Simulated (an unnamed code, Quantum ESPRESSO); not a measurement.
**CsI (Fm-3m): a worked LO-TO splitting**

How high does the longitudinal optical mode of CsI (Fm-3m) lie, given the transverse one, the Born charge and ε∞?

Calculated with Quantum ESPRESSO 7.5; DFT LDA, scalar-relativistic, plane waves, PseudoDojo stringent norm-conserving pseudopotentials.

## 1. The relaxed structure

It takes space group Fm-3m (No. 225, cubic). Conventional cell: a = 7.454 Å, b = 7.454 Å, c = 7.454 Å, α = 90.00°, β = 90.00°, γ = 90.00°. Cs has 6 I at 3.73 Å nearest. I has 6 Cs at 3.73 Å nearest. Farther neighbours and most contacts between anions are not listed.

This is the cell after its relaxation at this level of theory, not the database cell from which that began.

## 2. What the response run gave

A linear-response run on the relaxed cell, with the response to an electric field; only its zone-centre results are used. Cutoff 76 Ry, k mesh 4×4×4.

Output:

```text
[banners, grids, parts of the stress and lines that vanish by symmetry left out]
Program PHONON v.7.5
     Reading xml data from directory:

[...]
Exchange-correlation= PW
                           (   1   4   0   0   0   0   0)
[...]
(   3 q-points):
[...]
kinetic-energy cut-off    =      76.0000  Ry
     charge density cut-off    =     304.0000  Ry
     convergence threshold     =      1.0E-18
[...]
Exchange-correlation= PW
                           (   1   4   0   0   0   0   0)
[...]
q = (   0.0000000   0.0000000   0.0000000 )
     49 Sym.Ops. (with q -> -q+G )
     G cutoff = 1527.7403  (  62487 G-vectors)     FFT grid: ( 60, 60, 60)
     number of k points=     8
[...]
Mode symmetry, O_h (m-3m)  point group:
[...]
Dielectric constant
[...]
End of electric fields calculation
          Dielectric constant in cartesian axis
          (       3.075073806       0.000000000       0.000000000 )
          (       0.000000000       3.075073806      -0.000000000 )
          (       0.000000000      -0.000000000       3.075073806 )
          Effective charges (d Force / dE) in cartesian axis without acoustic sum rule applied (asr)
           atom    1  Cs    Mean Z*:        1.20051
      Ex  (        1.20051        0.00000       -0.00000 )
      Ey  (       -0.00000        1.20051       -0.00000 )
      Ez  (       -0.00000       -0.00000        1.20051 )
           atom    2  I     Mean Z*:       -1.22197
      Ex  (       -1.22197        0.00000        0.00000 )
      Ey  (        0.00000       -1.22197       -0.00000 )
      Ez  (        0.00000       -0.00000       -1.22197 )
          Effective charges Sum: Mean:       -0.02146
[...]
Effective charges (d Force / dE) in cartesian axis with asr applied:
           atom    1  Cs    Mean Z*:        1.21124
[...]
atom    2  I     Mean Z*:       -1.21124
[...]
Representation #   1 modes #   1   2   3
[...]
End of self-consistent calculation
     Convergence has been achieved
     Representation #   2 modes #   4   5   6
[...]
End of self-consistent calculation
     Convergence has been achieved
[...]
Dielectric constant in cartesian axis
          (       3.075073806       0.000000000       0.000000000 )
          (       0.000000000       3.075073806      -0.000000000 )
          (       0.000000000      -0.000000000       3.075073806 )
          Effective charges (d Force / dE) in cartesian axis without acoustic sum rule applied (asr)
           atom    1  Cs    Mean Z*:        1.20051
[...]
q = (    0.000000000   0.000000000   0.000000000 )
[...]
freq (    1) =       0.043328 [THz] =       1.445271 [cm-1]
     freq (    2) =       0.043328 [THz] =       1.445271 [cm-1]
     freq (    3) =       0.043328 [THz] =       1.445271 [cm-1]
     freq (    4) =       2.151725 [THz] =      71.773828 [cm-1]
     freq (    5) =       2.151725 [THz] =      71.773828 [cm-1]
     freq (    6) =       2.151725 [THz] =      71.773828 [cm-1]
[...]
Mode symmetry, O_h (m-3m)  point group:
     freq (   1-   3) =          1.4  [cm-1]   --> T_1u G_15  G_4- I
     freq (   4-   6) =         71.8  [cm-1]   --> T_1u G_15  G_4- I
[...]
Mode symmetry, D_3d (-3m)  point group:
[...]
Representation #   1 mode #   1
[...]
End of self-consistent calculation
     Convergence has been achieved
     Representation #   2 modes #   2   3
[...]
End of self-consistent calculation
     Convergence has been achieved
     Representation #   3 mode #   4
[...]
Convergence has been achieved
     Representation #   4 modes #   5   6
[...]
Convergence has been achieved
[...]
q = (    0.500000000  -0.500000000   0.500000000 )
[...]
freq (    1) =       1.562213 [THz] =      52.109807 [cm-1]
     freq (    2) =       1.562213 [THz] =      52.109807 [cm-1]
     freq (    3) =       1.664839 [THz] =      55.533052 [cm-1]
     freq (    4) =       1.664839 [THz] =      55.533052 [cm-1]
     freq (    5) =       1.923716 [THz] =      64.168242 [cm-1]
     freq (    6) =       2.125594 [THz] =      70.902182 [cm-1]
[...]
Mode symmetry, D_3d (-3m)  point group:
     freq (   1-   2) =         52.1  [cm-1]   --> E_u  L_3'
     freq (   3-   4) =         55.5  [cm-1]   --> E_g  L_3
     freq (   5-   5) =         64.2  [cm-1]   --> A_1g L_1
     freq (   6-   6) =         70.9  [cm-1]   --> A_2u L_2'
[...]
Mode symmetry, D_4h(4/mmm) point group:
[...]
Representation #   1 mode #   1
[...]
Convergence has been achieved
     Representation #   2 mode #   2
[...]
Convergence has been achieved
     Representation #   3 modes #   3   4
[...]
End of self-consistent calculation
     Convergence has been achieved
     Representation #   4 modes #   5   6
[...]
End of self-consistent calculation
     Convergence has been achieved
[...]
q = (    0.000000000  -1.000000000   0.000000000 )
[...]
freq (    1) =       0.502567 [THz] =      16.763815 [cm-1]
     freq (    2) =       0.502567 [THz] =      16.763815 [cm-1]
     freq (    3) =       0.997815 [THz] =      33.283531 [cm-1]
     freq (    4) =       2.203863 [THz] =      73.512965 [cm-1]
     freq (    5) =       2.203863 [THz] =      73.512965 [cm-1]
     freq (    6) =       2.258722 [THz] =      75.342851 [cm-1]
[...]
Mode symmetry, D_4h(4/mmm) point group:
     freq (   1-   2) =         16.8  [cm-1]   --> E_u  X_5' M_5'
     freq (   3-   3) =         33.3  [cm-1]   --> A_2u X_4' M_4'
     freq (   4-   5) =         73.5  [cm-1]   --> E_u  X_5' M_5'
     freq (   6-   6) =         75.3  [cm-1]   --> A_2u X_4' M_4'

   JOB DONE.
```

| quantity | value |
| --- | --- |
| cell volume Ω (Å³) | 103.525 |
| mass of Cs (u) | 132.905 |
| mass of I (u) | 126.904 |
| Born charge of Cs, raw (e) | 1.200 |
| Born charge of I, raw (e) | -1.222 |
| ε∞ | 3.075 |
| ω(TO) after the sum rule (cm⁻¹) | 71.8 |

## 3. The calculation

The charges must sum to zero over the cell; taking off their mean, -0.011 e, leaves Z* = 1.211 e on Cs. In the polar mode Cs moves against I, so the reduced mass is μ = 132.91 × 126.90 / 259.81 = 64.918 u.

A longitudinal wave builds up a field that adds to the restoring force: ω(LO)² = ω(TO)² + 4π Z*² / (μ Ω ε∞), in Hartree atomic units. With μ = 118338 electron masses and Ω = 698.62 bohr³ the second term is 7.2519e-08 Ha², or 3493 cm⁻² (1 Ha = 219474.6 cm⁻¹).

So ω(LO) = √(5149 + 3493) = 93.0 cm⁻¹, and by the Lyddane-Sachs-Teller relation ε₀ = ε∞ (ω(LO)/ω(TO))² = 5.16.

## 4. Check against the program

The analysis program adds the same non-analytic term to the full matrix, here for q along (1 0 0).

Output:

```text
[banner, memory and clock lines left out]
Program DYNMAT v.7.5

     Reading Dynamical Matrix from file x.dyn1
     ...Force constants read
     ...epsilon and Z* read

     Polarizability (A^3 units)
     multiply by 0.591124 for Clausius-Mossotti correction
        17.095060    0.000000    0.000000
         0.000000   17.095060   -0.000000
         0.000000   -0.000000   17.095060

     IR activities are in (D/A)^2/amu units

# mode   [cm-1]    [THz]      IR
    1     -0.00   -0.0000    0.0000
    2      0.00    0.0000    0.0000
    3      0.00    0.0000    0.0000
    4     71.76    2.1513    0.5214
    5     71.76    2.1513    0.5214
    6     92.96    2.7870    0.5214
```

ε₀ comes from the program's run without a direction of q.

| quantity | by hand | program |
| --- | --- | --- |
| ω(LO) (cm⁻¹) | 93.0 | 93.0 |
| ε₀ | 5.16 | 5.16 |

## 5. Outcome

```yaml
to_mode: 71.76 cm⁻¹
lo_mode: 92.96 cm⁻¹
static_dielectric_constant: 5.161
```

**Reading.** The LO mode of CsI (Fm-3m) lies at 93 cm⁻¹, 21 cm⁻¹ above the TO mode; the formula meets the program within 0.1 cm⁻¹, as it must for a cubic crystal with one polar mode. ω(LO)² − ω(TO)² goes with Z*²/ε∞: an error of 5 % in ε∞ would move the LO mode by 0.9 cm⁻¹, and semilocal functionals tend to overestimate ε∞. The raw charges miss their sum by 0.022 e, a sign that the k mesh is short for the field response, so ε∞ may be some per cent too high. These are harmonic values at zero temperature, at the volume of this functional, for the structure held cubic; stability elsewhere in the zone is no part of this calculation.

Measured cost of this study's runs, whether or not they are used above (LDA, CsI, 2 atoms, k-mesh 4×4×4, cutoff 76 Ry), on shared hosts:

| program | run | q-mesh | hardware | runs | wall time |
| --- | --- | --- | --- | --- | --- |
| Quantum ESPRESSO's pw.x | SCF | – | 2 MPI ranks of Intel Xeon Platinum 8375C at 2.90GHz (Ice Lake) | 1 | 11 s |
| Quantum ESPRESSO's ph.x | phonons by linear response | 2×2×2 | 2 MPI ranks of Intel Xeon Platinum 8375C at 2.90GHz (Ice Lake) | 1 | 10 min |
| Quantum ESPRESSO's dynmat.x | zone-centre modes, IR and Raman | – | 1 thread of Intel Xeon Platinum 8375C at 2.90GHz (Ice Lake) | 2 | 0.59 to 0.6 s each |

Each time is that of one step. Some steps read the files of earlier runs, which need not all be listed here.

[Host names and launcher messages were left out of these logs when they were recorded.]

[Logs are printed without paths, hosts, clocks, repeated set-up lines and the standing remarks that a program may print on its own settings, such as how far it seeks lower states.]

[Hosts, paths, dates, database ids (printed as entryN), source tags and the programs' standing remarks are cut or masked in the printed files.]
